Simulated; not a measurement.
# Bands by layer and vacuum level of the (111) face of bcc K (12-atom slab), part 2 of 3

How far below the vacuum do the levels of the (111) face of bcc K (12-atom slab) lie, and where along the normal do they sit?

DFT, PBEsol, plane-wave PAW, default files, scalar-relativistic.

So far, work function, upper face (eV): step 3 (relaxing the atoms) 2.22.

### 4. Bands by layer

The main run: bands along the zone's path, each state's share in the top and middle regions, the DOS and the planar potential.

The input, input.yaml:

```yaml
crystal:
  lattice:
    - [7.3892658634, 0.0, 0.0]
    - [3.6946329317, 6.399291953, 0.0]
    - [0.0, 0.0, 29.5916033608]
  atoms:
    - { symbol: K, position: [0.0, 0.0, 0.7740469753] }
    - { symbol: K, position: [0.3333333333, 0.3333333333, 0.725574502] }
    - { symbol: K, position: [0.6666666667, 0.6666666667, 0.683543616] }
    - { symbol: K, position: [0.0, 0.0, 0.6260412827] }
    - { symbol: K, position: [0.3333333333, 0.3333333333, 0.576457208] }
    - { symbol: K, position: [0.6666666667, 0.6666666667, 0.525485736] }
    - { symbol: K, position: [0.0, 0.0, 0.474514264] }
    - { symbol: K, position: [0.3333333333, 0.3333333333, 0.423542792] }
    - { symbol: K, position: [0.6666666667, 0.6666666667, 0.3739587173] }
    - { symbol: K, position: [0.0, 0.0, 0.316456384] }
    - { symbol: K, position: [0.3333333333, 0.3333333333, 0.274425498] }
    - { symbol: K, position: [0.6666666667, 0.6666666667, 0.2259530247] }
kpoints:
  mp_grid: { grid: [6, 6, 1] }
scf:
  occupations: { method: fermi_dirac, width: 0.05 }
  n_extra_bands: 46
hamiltonian:
  xc: pbesol
  pseudopotentials: { kind: paw }
output:
  forces: true
  write_potential: true
  volumetric_format: []
  efg: { contact_densities: true }
  dos:
    projected: true
    de: 0.05
    e_range: [-30, 12]
    method: { smearing: { sigma: 0.15, scheme: gaussian } }
  eigenstates:
    kpoints:
      - [-0.33333333, 0.33333333, 0.0]
      - [-0.375, 0.3125, 0.0]
      - [-0.41666667, 0.29166667, 0.0]
      - [-0.45833333, 0.27083333, 0.0]
      - [0.5, 0.25, 0.0]
      - [0.45833333, 0.22916667, 0.0]
      # [... 30 more points ...]
      - [-0.375, 0.25, 0.0]
      - [-0.35416667, 0.29166667, 0.0]
    e_range: [-8.0, 4.0]
    unfold:
      supercell_matrix: [[1, 0, 0], [0, 1, 0], [0, 0, 1]]
      layers:
        axis: 3
        edges: [0.090779, 0.295441, 0.430511, 0.569489, 0.704558, 0.90922]
```

Launch:

```
$ dft run input.yaml --threads 4 --pin off --max-ram 12288MiB --backend cpu --events-out ev --progress --plain --runs-dir out
```

Numbers of over 12 decimals in the logs are rounded to 6 here.

What it wrote:

```text
[...]
Crystal: 12 atoms, lattice volume = 1399.271 Å³
Basis set: ecut = 420 eV, 27447 PW (Γ), exchange–correlation on 100×100×400 points (8 copies of the dense FFT grid, shifted against one another)
Bands: 100, of which v1, the nominal top of the filled ones, is band 54 counted from 1 (53 counted from 0)
Symmetry: 12 space group operations
[...]
k-points: 7 of 36
[...]
SCF iter   1: F=—  HF=-18191.502047 eV  |F-HF|=—  |Δ(HF+E_count)|=         —  Δρ=1.12e-3  dr2=3.94e-1  ethr=1.77e-3  ⟨swp⟩=10.6  Hψ=4534  notcnv=0  defer=104
[...]
SCF iter   7: F=-18191.485261 eV  HF=-18191.485261 eV  |F-HF|=2.79e-8  |Δ(HF+E_count)|=   7.33e-7  Δρ=1.82e-6  dr2=9.99e-8  ethr=9.26e-11  ⟨swp⟩=24.7  Hψ=5961  notcnv=0
SCF 1 converged in 7 iterations: F = -18191.485261 eV  dr2 = 9.99e-8
[...]
SCF converged after 7 iterations
Free energy (F): -18191.485261 eV
[...]
Internal energy: -18191.388056 eV  (E = F + TS)
E sigma→0 (E₀):  -18191.436658 eV
Entropy (-TS):   -0.097204 eV (-8.100 meV/atom)
Fermi energy:    0.312527 eV
[...]
--- Forces (eV/Å), atoms counted from 1 ---
  atom   1  K     -0.00000000     0.00000000     0.00424327
  atom   2  K     -0.00000000     0.00000000    -0.00066114
  atom   3  K      0.00000000    -0.00000000    -0.00166711
  atom   4  K      0.00000000    -0.00000000    -0.00492470
  atom   5  K      0.00000000    -0.00000000    -0.02112479
  atom   6  K      0.00000000     0.00000000     0.02625467
  atom   7  K      0.00000000    -0.00000000    -0.02625467
  atom   8  K     -0.00000000     0.00000000     0.02112479
  atom   9  K      0.00000000     0.00000000     0.00492470
  atom  10  K     -0.00000000     0.00000000     0.00166711
  atom  11  K      0.00000000    -0.00000000     0.00066114
  atom  12  K      0.00000000    -0.00000000    -0.00424327
  max |Σ_I F_I| component: 1.73e-18 eV/Å
--- PAW observables at the nuclei: V_zz in 10²¹ V/m², potentials from the cell's mean, atoms counted from 1 ---
  atom   1  K  V_zz =    +0.303543   η = 0.0000   by run symmetry: allowed
            electrostatic potential = -2056.175757 V   contact ρ = 34670.017068 e/Å³
  atom   2  K  V_zz =    +0.501124   η = 0.0000   by run symmetry: allowed
            electrostatic potential = -2056.510529 V   contact ρ = 34670.176289 e/Å³
  atom   3  K  V_zz =    +0.075603   η = 0.0000   by run symmetry: allowed
            electrostatic potential = -2056.593852 V   contact ρ = 34669.283706 e/Å³
  atom   4  K  V_zz =    -0.191912   η = 0.0000   by run symmetry: allowed
            electrostatic potential = -2056.653406 V   contact ρ = 34669.268867 e/Å³
  atom   5  K  V_zz =    +0.102570   η = 0.0000   by run symmetry: allowed
            electrostatic potential = -2056.639375 V   contact ρ = 34669.684210 e/Å³
  atom   6  K  V_zz =    -0.035838   η = 0.0000   by run symmetry: allowed
            electrostatic potential = -2056.658479 V   contact ρ = 34669.441859 e/Å³
  atom   7  K  V_zz =    -0.035838   η = 0.0000   by run symmetry: allowed
            electrostatic potential = -2056.658479 V   contact ρ = 34669.441859 e/Å³
  atom   8  K  V_zz =    +0.102570   η = 0.0000   by run symmetry: allowed
            electrostatic potential = -2056.639375 V   contact ρ = 34669.684210 e/Å³
  atom   9  K  V_zz =    -0.191912   η = 0.0000   by run symmetry: allowed
            electrostatic potential = -2056.653406 V   contact ρ = 34669.268867 e/Å³
  atom  10  K  V_zz =    +0.075603   η = 0.0000   by run symmetry: allowed
            electrostatic potential = -2056.593852 V   contact ρ = 34669.283706 e/Å³
  atom  11  K  V_zz =    +0.501124   η = 0.0000   by run symmetry: allowed
            electrostatic potential = -2056.510529 V   contact ρ = 34670.176289 e/Å³
  atom  12  K  V_zz =    +0.303543   η = 0.0000   by run symmetry: allowed
            electrostatic potential = -2056.175757 V   contact ρ = 34670.017068 e/Å³
--- Band table (eV; the first three rows and the last of 7) ---
  k-point 0: bands = [... 50 lower, -1.0724, -0.4458, 0.2232, 0.8793, 1.4408, 1.5407, 1.5407, 1.5583, ... 42 higher]
  k-point 1: bands = [... 50 lower, -0.9617, -0.3428, 0.3157, 0.7809, 0.9621, 0.9839, 1.2699, 1.2924, ... 42 higher]
  k-point 2: bands = [... 50 lower, -0.6368, -0.0743, -0.0312, 0.1663, 0.5680, 0.5885, 0.9605, 1.1033, ... 42 higher]
  k-point 6: bands = [... 50 lower, -0.4766, -0.2475, -0.2268, -0.2268, 0.1835, 0.1942, 0.1942, 0.7355, ... 42 higher]
```

The job ended after 1.9 min (4 threads of Intel Xeon 6975P-C (Granite Rapids), shared host; peak memory 4.6 GiB; 7.5 min of CPU time).

This step gave:

```yaml
zero_of_energy: Fermi level
share_of_occupied_states_in_no_projected_shell: 0.0051 of the occupied states in the window
dos_at_the_fermi_level: 11.89 states/eV/cell
```

A(k,E), total over k along the path and E. Zero: Fermi level.

Ten even steps from '0' (0.0 eV⁻¹) to '9' (17.5 eV⁻¹), each cell a mean:
```
666677666666666666667766677666
887776655555555555666789988888
666555555555555555566655556666
555666666778788776654444444455
333344566779998765544444444333
333333334443334555555555433333
333333433211111122223333333333
333433211111111111222222223333
433211111111111111111222222334
011111111111111111111122211110
000001111111111111110000000000
000000000000000000000000000000
000000000000000000000000000000
000000000000000000000000000000
000000000000000000000000000000
000000000000000000000000000000
000000000000000000000000000000
000000000000000000000000000000
000000000000000000000000000000
000000000000000000000000000000
000000000000000000000000000000
000000000000000000000000000000
```
Columns: k along the path (Å⁻¹) from 0 to 1.34; rows upwards: E (eV) from -7.7 to 3.7.

A(k,E), top over k along the path and E. Zero: Fermi level.

Values in eV⁻¹, 12 rows by 16 columns, each cell a mean:
```
2.39 2.46 2.46 2.38 2.39 2.58 2.72 2.68 2.48 2.37 2.45 2.63 2.73 2.69 2.50 2.40
2.33 2.25 2.25 2.27 2.38 2.51 2.55 2.54 2.46 2.34 2.22 2.08 2.03 2.08 2.25 2.34
1.41 1.45 1.63 1.76 1.91 2.04 2.09 2.08 2.01 1.88 1.83 1.82 1.75 1.66 1.49 1.41
1.23 1.29 1.22 1.17 0.94 0.66 0.54 0.57 0.75 0.98 1.06 1.09 1.15 1.22 1.25 1.21
1.03 0.88 0.68 0.48 0.40 0.40 0.41 0.41 0.40 0.43 0.61 0.78 0.85 0.87 0.96 1.05
0.12 0.19 0.29 0.38 0.43 0.42 0.42 0.42 0.43 0.41 0.34 0.27 0.21 0.19 0.15 0.12
0.04 0.04 0.04 0.05 0.08 0.10 0.12 0.11 0.09 0.06 0.05 0.04 0.04 0.04 0.04 0.04
0.02 0.02 0.02 0.02 0.02 0.02 0.02 0.02 0.02 0.02 0.02 0.02 0.02 0.02 0.02 0.02
0.01 0.01 0.01 0.01 0.01 0.01 0.01 0.01 0.01 0.01 0.01 0.01 0.01 0.01 0.01 0.01
0.01 0.01 0.01 0.01 0.01 0.01 0.01 0.01 0.01 0.01 0.01 0.01 0.01 0.01 0.01 0.01
0.01 0.01 0.01 0.01 0.01 0.01 0.01 0.01 0.01 0.01 0.01 0.01 0.01 0.01 0.01 0.01
0.01 0.01 0.01 0.01 0.01 0.01 0.01 0.01 0.01 0.01 0.01 0.01 0.01 0.01 0.01 0.01
```
Columns: k along the path (Å⁻¹) from 0 to 1.34; rows upwards: E (eV) from -7.7 to 3.7.

A(k,E), middle over k along the path and E. Zero: Fermi level.

Ten even steps from '0' (0.01 eV⁻¹) to '9' (4.26 eV⁻¹), each cell a mean:
```
444455544455555544445444444444
665554433333333333445567665566
444333344332223344444444445554
444444444565556555433222223344
222233455678997654433333333322
222222333443234444444444332222
222333333111111122222222222222
333333210000000001121222223333
333211000000000000012222222233
111111111111111111111112222111
000001111100000011111000000000
000000000011111000000000000000
000000000000000000000000000000
000000000000000000000000000000
000000000000000000000000000000
000000000000000000000000000000
000000000000000000000000000000
000000000000000000000000000000
000000000000000000000000000000
000000000000000000000000000000
000000000000000000000000000000
000000000000000000000000000000
```
Columns: k along the path (Å⁻¹) from 0 to 1.34; rows upwards: E (eV) from -7.7 to 3.7.

Peaks of A(k,E) at the labelled points: for each region the eleven nearest the zero at most, each over 6 % of that point's highest, and the highest may be left out; weight and spread sum the levels within three half widths or 0.3 eV, so near peaks share levels. Peaks of the spectral function, the first 40 of 89 rows:

```tsv
point	weight on	E (eV)	A (1/eV)	weight near the peak	rms spread of levels (eV)
K	total	-0.76	8.788	6	0.124
K	total	-0.56	9.181	9	0.277
K	total	-0.12	8.132	6	0.212
K	total	0.44	7.8	3	0.006
K	total	1	7.862	3	0.016
K	total	1.56	8.52	3	0.007
K	total	2.2	13.8	11	0.21
K	total	2.52	11.94	12	0.271
K	total	2.9	14.58	13	0.247
K	total	3.12	15.91	13	0.206
K	total	3.36	14.02	12	0.243
K	top	-0.54	1.442	1.411	0.259
K	top	-0.12	1.801	1.21	0.21
K	top	0.44	1.86	0.734	0.006
K	top	1	1.852	0.72	0.016
K	top	1.56	1.973	0.725	0.007
K	top	2.06	2.293	1.61	0.192
K	top	2.58	3.048	2.469	0.222
K	top	2.88	3.013	2.758	0.235
K	top	3.38	2.489	2.028	0.247
K	middle	-0.78	2.478	1.231	0.086
K	middle	-0.12	2.247	1.103	0.153
K	middle	0.42	1.258	0.447	0.006
K	middle	1	1.351	0.508	0.016
K	middle	1.56	1.532	0.534	0.007
K	middle	2.2	3.287	1.902	0.158
K	middle	2.92	2.762	2.158	0.175
K	middle	3.14	3.329	2.592	0.194
Γ	total	-2.1	2.902	2	0.133
Γ	total	-1.86	3.032	2	0.133
Γ	total	-1.38	2.724	1	0
Γ	total	-0.76	2.688	1	0
Γ	total	-0.08	2.874	1	0
Γ	total	0.58	3.714	1	0
Γ	total	1.32	19.3	15	0.176
Γ	total	1.58	17.95	18	0.239
Γ	total	1.86	15.33	13	0.219
Γ	total	2.4	10.57	9	0.287
Γ	total	2.84	10.12	9	0.29
Γ	top	-1.84	0.507	0.248	0.118
```

The DOS has structure finer than the step of the table below, so its rows give means over 1 eV, whole bins alone (the curve runs from -18.0 to 3.83 eV). Peaks (eV: height): total -15.6: 186, 3.1: 32.0; K 4s -0.6: 8.22, 0.0: 10.5; K 4p* 1.6: 22.5, 3.1: 31.4, 3.7: 29.8; K 3p -15.6: 186.

* holds the states left over by the projection beside any projected weight of its own. Table of DOS by E, zero at the Fermi level; means over each step; values in states/eV/cell:

```tsv
E (eV)	total	K 4s	K 4p*	K 3p
-17	0	0	0	0
-16	51.2	0.0963	0	51.1
-15	20.8	0.0369	0	20.7
-14	0	0	0	0
-13	0	0	0	0
-12	0	0	0	0
-11	0	0	0	0
-10	0	0	0	0
-9	0	0	0	0
-8	0	0	0	0
-7	0	0	0	0
-6	0	0	0	0
-5	0	0	0	0
-4	0	0	0	0
-3	0	4.3e-5	0	0
-2	1.71	1.69	0.0209	0
-1	6.07	5.89	0.173	0
0	9.54	8.25	1.30	0
1	15.8	4.66	11.1	0
2	21.2	1.15	20.0	0
3	26.0	0.606	25.4	0
```

Simulated valence spectra by photon energy, shown to 13 eV, since a deeper line would dwarf them at some energies; the 100 % can be that line's tail at the edge; this run's widths, added to any smearing of the DOS itself: Gaussian 0.1 eV, Lorentzian 0.1 eV plus 0.08 an eV of depth. Intensity against binding energy, zero at the Fermi level; values in % of the maximum within 13 eV:

```tsv
binding energy (eV)	21.2 eV	60 eV	1486.7 eV	8047.8 eV
-1.0	1.41	3.22	3.22	3.34
-0.5	3.46	4.01	4.11	5.46
0.0	64.9	22.5	25.7	64.7
0.5	98.6	32.9	38.0	99.0
1.0	70.0	24.2	28.4	72.0
1.5	47.9	17.4	20.9	50.9
2.0	20.6	9.65	11.6	24.1
2.5	3.42	5.43	5.60	6.62
3.0	1.33	5.23	5.19	4.73
3.5	0.759	5.47	5.38	4.44
4.0	0.499	5.86	5.73	4.50
4.5	0.356	6.34	6.19	4.72
5.0	0.267	6.91	6.74	5.05
5.5	0.209	7.58	7.39	5.47
6.0	0.168	8.36	8.15	5.99
6.5	0.138	9.28	9.05	6.61
7.0	0.115	10.4	10.1	7.36
7.5	0.0979	11.7	11.4	8.26
8.0	0.0842	13.2	12.9	9.34
8.5	0.0732	15.1	14.7	10.7
9.0	0.0643	17.4	17.0	12.3
9.5	0.0568	20.3	19.9	14.4
10.0	0.0507	24.0	23.5	17.0
10.5	0.0454	28.8	28.3	20.4
11.0	0.0410	35.1	34.6	25.0
11.5	-	43.8	43.3	31.2
12.0	-	56.2	55.7	40.2
12.5	-	74.7	74.3	53.6
```

Maxima picked by a test of local sharpness, so broad peaks and shoulders can be missing; peaks within 0.45 eV of a curve's cut are left out. Valence peaks, by row:

```tsv
photon energy (eV)	binding energy (eV)	height (% of the maximum within 13 eV)	main shell	its share (%)
21.2	0.5	99.46	K 4s	98.04
21.2	0.1	100	K 4s	95.86
60	15.65	1563	K 3p	99.99
60	0.5	33.14	K 4s	87.88
60	0.1	33.14	K 4s	86.27
1487	15.6	1538	K 3p	99.98
1487	0.55	38.37	K 4s	90.41
1487	0.1	38.02	K 4s	89.59
8048	15.6	1108	K 3p	99.93
8048	0.55	100	K 4s	97.35
8048	0.1	98.45	K 4s	97.1
```

The planar mean, electrostatic potential oscillates, so the rows of the table below give means over windows of 1.55 Å about each position, cut where the curve ends. Its maxima inside the range that stand out by 2 % of the span (Å: eV): 7.4: -0.574, 8.7: -1.03, 10.2: 0.272, 11.8: -0.289, 13.3: -0.188, 14.8: -0.182, 16.3: -0.188, 17.8: -0.289, 19.4: 0.272, 20.9: -1.03, 22.2: -0.574. Its minima: 6.8: -1.09, 8.1: -1.35, 9.3: -1.17, 11.1: -0.989, 12.6: -1.06, 14.1: -1.04, 15.5: -1.04, 17.0: -1.06, 18.5: -0.989, 20.3: -1.17, 21.5: -1.35, 22.8: -1.09.

From the Fermi level. Planar mean, electrostatic potential against z; means over each step:

z (Å), planar mean, electrostatic potential (eV) and a bar from the least value:
```
     0.78       2.22 ##############################
     2.33       2.22 ##############################
     3.88       2.15 #############################
     5.43       1.43 #######################
     6.98      -0.78 ###
     8.53      -1.16 
    10.08      -0.39 #######
    11.63      -0.69 ####
    13.18      -0.66 ####
    14.73      -0.66 #####
    16.28      -0.66 ####
    17.83      -0.70 ####
    19.38      -0.37 #######
    20.93      -1.17 
    22.48      -0.85 ###
    24.03       1.22 #####################
    25.58       2.13 #############################
    27.13       2.22 ##############################
    28.68       2.22 ##############################
```

Broadened DOS, unweighted empty DOS against E, zero at the Fermi level; read off at these points:

```tsv
E (eV)	broadened DOS, unweighted empty DOS (states/eV/cell)
-0.93	9.7e-5
-0.72	0.00434
-0.53	0.0850
-0.33	0.751
-0.12	3.15
-0.03	5.02
0.07	6.95
0.28	9.80
0.47	11.6
0.68	13.4
0.88	15.0
1.07	16.4
1.18	17.1
1.38	18.7
1.57	20.0
1.77	20.1
1.98	20.6
2.17	21.6
2.38	21.9
2.58	22.3
2.77	24.2
2.98	26.9
3.17	28.3
```

Recipe: projected DOS times atomic cross section and asymmetry factor (unpolarised light, 45° from the beam), occupied states only, Fermi edge at 20 K, a Lorentzian width of 0.1 eV growing by 0.08 eV per eV of binding energy, and a resolution of 0.1 eV. Each atom is damped by exp[−depth/(λ cos θ)], θ = 0° from the normal, λ from the universal curve. Curves are cut 10 eV under the photon energy, above any shell that the free atom's threshold puts out of reach, or at the lower edge of the window: 11.2 eV at 21.2 eV, 18 eV at 60 eV, 18 eV at 1486.7 eV and 18 eV at 8047.8 eV. A star in tables and legends marks shells that hold the states left over by the projection (0.5 % of the filled ones), a stand-in for orbitals that the files don't project on. Matrix elements of the solid and inelastic losses aren't modelled, nor non-dipole terms, which matter above 3 keV.

How the area divides among the shells (%):

```tsv
shell	21.2 eV	60 eV	1486.7 eV	8047.8 eV
K 4s	98.1	1.2	1.6	5.9
K 3p	0.0	98.7	98.4	94.1
K 4p*	1.9	0.0	0.0	0.0
```

(Part 2 of 3 ends here.)

[Logs are printed without paths, hosts, clocks, repeated set-up lines and the standing remarks that a program may print on its own settings, such as how far it seeks lower states.]

[Hosts, paths, dates, database ids (printed as entryN), source tags and the programs' standing remarks are cut or masked in the printed files.]

[Maps of the electrostatic potential energy from the program leave out the sawtooth potential of an applied field or a dipole correction, so their vacuum need not be flat; work functions include it.]
